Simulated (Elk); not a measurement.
# Collinear magnetic orders of MnGe with Elk, part 2 of 2

A self-consistent run ends on one state, which hangs on the start. Several orders of MnGe are started in Elk and their energies compared.

Elk 11.2.3 (patched build); PBE; all-electron APW+lo, Dirac cores, scalar-relativistic bands.

So far. Step 2 (Start 1: ferro ++++): After 21 cycles the largest moment stands at 2.07 μB.

**3. Run 2 (antiferro ++--)**

Another pattern of signs weighs the neighbour shells otherwise.

The input, elk.in:

```
tasks
  0

xctype
  20

rgkmax
  7.0

nempty
  8

swidth
  0.001837

reducebf
  0.5

epsengy
  1e-05

maxscl
  100

lmaxi
  3

spinpol
  .true.

sppath
  './'

avec
  8.92896172142 0.00000000000 0.00000000000
  0.00000000000 8.92896172142 0.00000000000
  0.00000000000 0.00000000000 8.92896172142

atoms
  2
  'Mn.in'
  4
  0.6371118200 0.1371118200 0.3628881800   0.000000 0.000000 -0.175000
  0.1371118200 0.3628881800 0.6371118200   0.000000 0.000000 -0.175000
  0.3628881800 0.6371118200 0.1371118200   0.000000 0.000000 0.175000
  0.8628881800 0.8628881800 0.8628881800   0.000000 0.000000 0.175000
  'Ge.in'
  4
  0.3423633700 0.8423633700 0.6576366300   0.000000 0.000000 0.000000
  0.8423633700 0.6576366300 0.3423633700   0.000000 0.000000 0.000000
  0.6576366300 0.3423633700 0.8423633700   0.000000 0.000000 0.000000
  0.1576366300 0.1576366300 0.1576366300   0.000000 0.000000 0.000000

ngridk
  8 8 8
```

Started as:

```sh
OMP_NUM_THREADS=16 elk
```

Numbers of over 12 decimals in the logs are rounded to 6 here.

What it wrote:

```text
Warning(init1): few empty states an atom for a second variation :    8.000000000
 they are its basis, with spin, DFT+U, afieldc (12 by default), in Hartree-Fock and RDMFT; 30 and more for pressures
Warning(gndstate): core states of species 2 leak from the muffin-tin :   0.7738593985E-03

--- INFO.OUT ---
┌─────────────────────────┐
│ Elk code version 11.2.3 │
└─────────────────────────┘

All units are atomic (Hartree, Bohr, etc.)

┌─────────────────────────────────────────────────┐
│ Ground-state run starting from atomic densities │
└─────────────────────────────────────────────────┘

Lattice vectors :
   8.928961721       0.000000000       0.000000000
   0.000000000       8.928961721       0.000000000
   0.000000000       0.000000000       8.928961721

Species : 1 (Mn)
 parameters loaded from : Mn.in
 name : manganese
 nuclear charge    :   -25.00000000
 electronic charge :    25.00000000
 atomic mass :    100145.9370
 muffin-tin radius :    2.254203603
 number of radial points in muffin-tin :    993
 inner part over the whole radius :   0.9982042387E-02
 number on inner part of muffin-tin    :    699
 approximate nuclear radius :   0.7074591925E-04
 number of mesh points to nuclear radius :    331
 atomic positions (lattice), magnetic fields (Cartesian) :
  1 :   0.00000000  0.00000000  0.00000000    0.00000000  0.00000000 -0.17500000
  2 :   0.50000000  0.22577636  0.27422364    0.00000000  0.00000000 -0.17500000
  3 :   0.72577636  0.50000000  0.77422364    0.00000000  0.00000000  0.17500000
  4 :   0.22577636  0.72577636  0.50000000    0.00000000  0.00000000  0.17500000

Species : 2 (Ge)
 parameters loaded from : Ge.in
 name : germanium
 nuclear charge    :   -32.00000000
 electronic charge :    32.00000000
 atomic mass :    132414.6196
 muffin-tin radius :    2.254203603
 number of radial points in muffin-tin :    993
 inner part over the whole radius :   0.9932329854E-02
 number on inner part of muffin-tin    :    701
 approximate nuclear radius :   0.7637961215E-04
 number of mesh points to nuclear radius :    341
 atomic positions (lattice), magnetic fields (Cartesian) :
  1 :   0.70525155  0.70525155  0.29474845    0.00000000  0.00000000  0.00000000
  2 :   0.20525155  0.52052481  0.97947519    0.00000000  0.00000000  0.00000000
  3 :   0.02052481  0.20525155  0.47947519    0.00000000  0.00000000  0.00000000
  4 :   0.52052481  0.02052481  0.79474845    0.00000000  0.00000000  0.00000000

Total number of atoms per unit cell :    8
Total muffin-tin volume :    383.8468802
 ratio of muffin-tin to unit cell volume :   0.5392065159

Spin treatment :
 spin-polarised
 global magnetic field (Cartesian) :    0.000000000       0.000000000       0.000000000
 collinear magnetisation in z-direction

Number of Bravais lattice symmetries :   48
Number of crystal symmetries         :    4
Crystal has no inversion symmetry
Complex Hermitian eigensolver will be used

k-point grid :      8     8     8
k-point offset :    0.000000000       0.000000000       0.000000000
k-point set is reduced with full crystal symmetry group
Total number of k-points :      152

Muffin-tin radius times maximum |G+k| :    7.000000000
 using average radius
Maximum |G+k| for APW functions       :    3.105309561
Maximum (1/2)|G+k|²                   :    4.821473734
Maximum |G| for potential and density :    12.00000000
Constant for pseudocharge density :    7
 order of it for each species :   14  14
 order of it for pair densities of each species (exact exchange by exxq0 0: 14) :   10  10
Radial integration step length :    1

G-vector grid sizes :     35    35    35
Number of G-vectors :    20719

Maximum angular momentum used for
 APW functions            :    8
 outer part of muffin-tin :    6
 inner part of muffin-tin :    3

Number of empty states         :     64
Total number of valence states :    246
Total number of core states    :    112

Third-order local-orbitals added for an l without core states : T
Total number of local-orbitals :    172

Exchange-correlation functional :     20     0     0
 Perdew-Burke-Ernzerhof, Phys. Rev. Lett. 77, 3865 (1996)
 gradient requirement :    1
 generalised gradient approximation (GGA)

Smearing type :    3
 Fermi-Dirac
Smearing width :   0.1837000000E-02
Effective electronic temperature (K) :    580.0787206

Mixing type :    3
 Broyden mixing, J. Phys. A: Math. Gen. 17, L317 (1984)

Kohn-Sham potential initialised from atomic data

┌──────────────────────────────┐
│ Self-consistent loop started │
└──────────────────────────────┘

┌─────────────────┐
│ Loop number : 1 │
└─────────────────┘

Energies :
 Fermi                       :     0.245024
 sum of occupied eigenvalues :     -7517.9041988192
 electron kinetic            :      13262.892690311
 core electron kinetic       :      12161.403351922
 Coulomb                     :     -25766.704489912
 Coulomb potential           :     -20077.888454244
 nuclear-nuclear             :     -2108.2719267326
 electron-nuclear            :     -27305.536830452
 Hartree                     :      3647.1042672723
 Madelung                    :     -15727.760262790
 xc potential                :     -702.50810034481
 xc effective B-field        :    -0.346463
 external B-field            :      0.000000
 exchange                    :     -517.70852656686
 correlation                 :     -10.957178937375
 electron entropic           :    -0.19094860384581E-02
 total energy                :     -13032.479414592
 (external B-field energy excluded from total)

Density of states at Fermi energy :    165.9800528
 (states/Hartree/unit cell)

Estimated indirect band gap :   0.1378082291E-03
 from k-point 96 to k-point 116
Estimated direct band gap   :   0.1253487585E-02
 at k-point 116

Charges :
 core                        :    112.0000000
 valence                     :    116.0000000
 interstitial                :    11.96963631
 muffin-tins (core leakage)
  species : 1 (Mn)
   atom 1                    :    23.86441037     ( -0.2210682570E-06)
   atom 2                    :    23.86441037     ( -0.2210682570E-06)
   atom 3                    :    23.86441037     ( -0.2210682570E-06)
   atom 4                    :    23.86441037     ( -0.2210682570E-06)
  species : 2 (Ge)
   atom 1                    :    30.14318055     (  0.8165719440E-03)
   atom 2                    :    30.14318055     (  0.8165719440E-03)
   atom 3                    :    30.14318055     (  0.8165719440E-03)
   atom 4                    :    30.14318055     (  0.8165719440E-03)
 total in muffin-tins        :    216.0303637
 total calculated charge     :    227.9962214
 total charge                :    228.0000000
 error                       :   0.3778622222E-02

Moments :
 interstitial                :   0.2738199260E-15
 muffin-tins
  species : 1 (Mn)
   atom 1                    :    2.121303203
   atom 2                    :    2.121303203
   atom 3                    :   -2.121303203
   atom 4                    :   -2.121303203
  species : 2 (Ge)
   atom 1                    :   0.1947569262E-02
   atom 2                    :   0.1947569262E-02
   atom 3                    :  -0.1947569262E-02
   atom 4                    :  -0.1947569262E-02
 total in muffin-tins        :    0.000000000
 total moment                :   0.2738199260E-15

[... earlier loops left out ...]

┌──────────────────┐
│ Loop number : 23 │
└──────────────────┘

Energies :
 Fermi                       :     0.367846
 sum of occupied eigenvalues :     -7497.7564213590
 electron kinetic            :      13266.463337089
 core electron kinetic       :      12161.093507842
 Coulomb                     :     -25768.846170802
 Coulomb potential           :     -20077.289387829
 nuclear-nuclear             :     -2108.2719267326
 electron-nuclear            :     -27310.033641569
 Hartree                     :      3649.4593975004
 Madelung                    :     -15730.201476887
 xc potential                :     -686.70832116868
 xc effective B-field        :    -0.222049
 external B-field            :      0.000000
 exchange                    :     -517.64304583682
 correlation                 :     -10.962679070015
 electron entropic           :    -0.24429811488437E-02
 total energy                :     -13030.991001601
 (external B-field energy excluded from total)

Density of states at Fermi energy :    216.3799739
 (states/Hartree/unit cell)

Estimated indirect band gap :   0.4584220635E-04
 from k-point 126 to k-point 133
Estimated direct band gap   :   0.1220435407E-02
 at k-point 99

Charges :
 core                        :    112.0000000
 valence                     :    116.0000000
 interstitial                :    12.03976576
 muffin-tins (core leakage)
  species : 1 (Mn)
   atom 1                    :    23.67004880     ( -0.2210684045E-06)
   atom 2                    :    23.67004880     ( -0.2210684045E-06)
   atom 3                    :    23.67004880     ( -0.2210684045E-06)
   atom 4                    :    23.67004880     ( -0.2210684045E-06)
  species : 2 (Ge)
   atom 1                    :    30.32000976     (  0.7738593985E-03)
   atom 2                    :    30.32000976     (  0.7738593985E-03)
   atom 3                    :    30.32000976     (  0.7738593985E-03)
   atom 4                    :    30.32000976     (  0.7738593985E-03)
 total in muffin-tins        :    215.9602342
 total calculated charge     :    227.9964941
 total charge                :    228.0000000
 error                       :   0.3505859369E-02

Moments :
 interstitial                :   0.6580261410E-16
 muffin-tins
  species : 1 (Mn)
   atom 1                    :    1.682735583
   atom 2                    :    1.682735583
   atom 3                    :   -1.682735583
   atom 4                    :   -1.682735583
  species : 2 (Ge)
   atom 1                    :   0.3601286679E-02
   atom 2                    :   0.3601286679E-02
   atom 3                    :  -0.3601286679E-02
   atom 4                    :  -0.3601286679E-02
 total in muffin-tins        :    0.000000000
 total moment                :   0.6580261410E-16

┌──────────────────────────────┐
│ Self-consistent loop stopped │
└──────────────────────────────┘

Warning : core states of species 2 leak from the muffin-tin :   0.7738593985E-03

Wrote STATE.OUT
```

Wall time 17 min (16 threads of Arm Neoverse V1, shared host); peak memory 2.5 GiB.

Spin moment in the muffin-tin sphere by atom:

| atom | spin moment in the muffin-tin sphere (μB) |
| --- | --- |
| Mn1 | 1.68 |
| Mn2 | 1.68 |
| Mn3 | -1.68 |
| Mn4 | -1.68 |
| Ge5 | 0.00 |
| Ge6 | 0.00 |
| Ge7 | 0.00 |
| Ge8 | 0.00 |

Numbers from this step:

```
density of states at the Fermi level : 7.952 states/eV/cell
moment between the spheres           : 0 μB
magnetization                        : 0 μB
final state                          : antiferromagnetic
```

It lies 88.1 meV a seeded atom over the first start, and its largest moment is 1.68 μB against 2.07 μB.

**4. Start 3: no spin polarisation**

This run holds no moments, which gives a state to set the others against.

elk.in, as its differences from that of step 3:

```diff
@@ -15,5 +15,2 @@
 
-reducebf
-  0.5
-
 epsengy
@@ -26,5 +23,2 @@
   3
-
-spinpol
-  .true.
 
@@ -42,6 +36,6 @@
   4
-  0.6371118200 0.1371118200 0.3628881800   0.000000 0.000000 -0.175000
-  0.1371118200 0.3628881800 0.6371118200   0.000000 0.000000 -0.175000
-  0.3628881800 0.6371118200 0.1371118200   0.000000 0.000000 0.175000
-  0.8628881800 0.8628881800 0.8628881800   0.000000 0.000000 0.175000
+  0.6371118200 0.1371118200 0.3628881800   0.000000 0.000000 0.000000
+  0.1371118200 0.3628881800 0.6371118200   0.000000 0.000000 0.000000
+  0.3628881800 0.6371118200 0.1371118200   0.000000 0.000000 0.000000
+  0.8628881800 0.8628881800 0.8628881800   0.000000 0.000000 0.000000
   'Ge.in'
```

Started as:

```sh
OMP_NUM_THREADS=16 elk
```

What it wrote:

```text
Warning(gndstate): core states of species 2 leak from the muffin-tin :   0.7725470094E-03

--- INFO.OUT ---
┌─────────────────────────┐
│ Elk code version 11.2.3 │
└─────────────────────────┘

All units are atomic (Hartree, Bohr, etc.)

┌─────────────────────────────────────────────────┐
│ Ground-state run starting from atomic densities │
└─────────────────────────────────────────────────┘

Lattice vectors :
   8.928961721       0.000000000       0.000000000
   0.000000000       8.928961721       0.000000000
[...]
atom 2                    :    30.30579676     (  0.7725470094E-03)
   atom 3                    :    30.30579676     (  0.7725470094E-03)
   atom 4                    :    30.30579676     (  0.7725470094E-03)
 total in muffin-tins        :    215.9180078
 total calculated charge     :    227.9966408
 total charge                :    228.0000000
 error                       :   0.3359192515E-02

┌──────────────────────────────┐
│ Self-consistent loop stopped │
└──────────────────────────────┘

Warning : core states of species 2 leak from the muffin-tin :   0.7725470094E-03

Wrote STATE.OUT

[key lines of the parts left out:]
total energy                :     -13030.981569747
```

Wall time 42 s (16 threads); peak memory 0.69 GiB.

Numbers from this step:

- density of states at the Fermi level: 12.16 states/eV/cell
- final state: non-magnetic (no spin polarisation)

It lies 152 meV a seeded atom over the first start.

**5. Energies of the orders**

These are free energies at a smearing of 0.05 eV, so its entropy term is in the differences. They are divided by the number of seeded atoms, so that cells of unlike size compare.

Orders:

| start | final state | typed order kept | energy over the lowest (meV a seeded atom) | largest sphere moment (μB) | net moment (μB a primitive cell) | DOS at the Fermi level (states/eV a primitive cell) | mesh matched | CPU time (s) |
| --- | --- | --- | --- | --- | --- | --- | --- | --- |
| ferro ++++ | ferromagnetic | yes | 0 | 2.065 | 7.769 | 4.094 | yes | 5410 |
| antiferro ++-- | antiferromagnetic | yes | 88.1 | 1.683 | 0 | 7.952 | yes | 15353 |
| no spin polarisation | non-magnetic | - | 152.3 | 0 | 0 | 12.16 | yes | 601.5 |

**6. Outcome**

| Quantity | Value |
| --- | --- |
| lowest state found | ferromagnetic (typed ferro ++++) |
| largest site moment | 2.07 μB |
| next state | antiferromagnetic, 88.1 meV a seeded atom higher |
| energy gained by spin polarisation | 152 meV a seeded atom |

The lowest state found is ferromagnetic, reached from the start ferro ++++, with moments up to 2.07 μB. The next state costs 88 meV a seeded atom. Only 3 starts are shown; other collinear patterns, canted and longer-period orders are not. Computed site moments are spin alone, inside the muffin-tin sphere; measured ones also hold the orbital part and what lies outside the sphere, and fluctuations can lower them.

Comparison with the measured values:

```
        quantity  measured             PBE
moment (Mn) (μB)      1.83  2.07 (+12.9 %)
```

Measured values from arxiv:1602.01756 (2016).

**Verdict.** The moment is off by +12.9 %. No cell relaxation is part of this session.

[Logs and program files are shortened in this print: banners, set-up blocks, solver, clock and traceback lines can be left out without a mark of their own.]

[Logs are printed without paths, hosts, clocks, repeated set-up lines and the standing remarks that a program may print on its own settings, such as how far it seeks lower states.]

[Hosts, paths, dates, database ids (printed as entryN), source tags and the programs' standing remarks are cut or masked in the printed files.]

[Where a cell is said to come from a database of computed structures, the database is the Materials Project.]
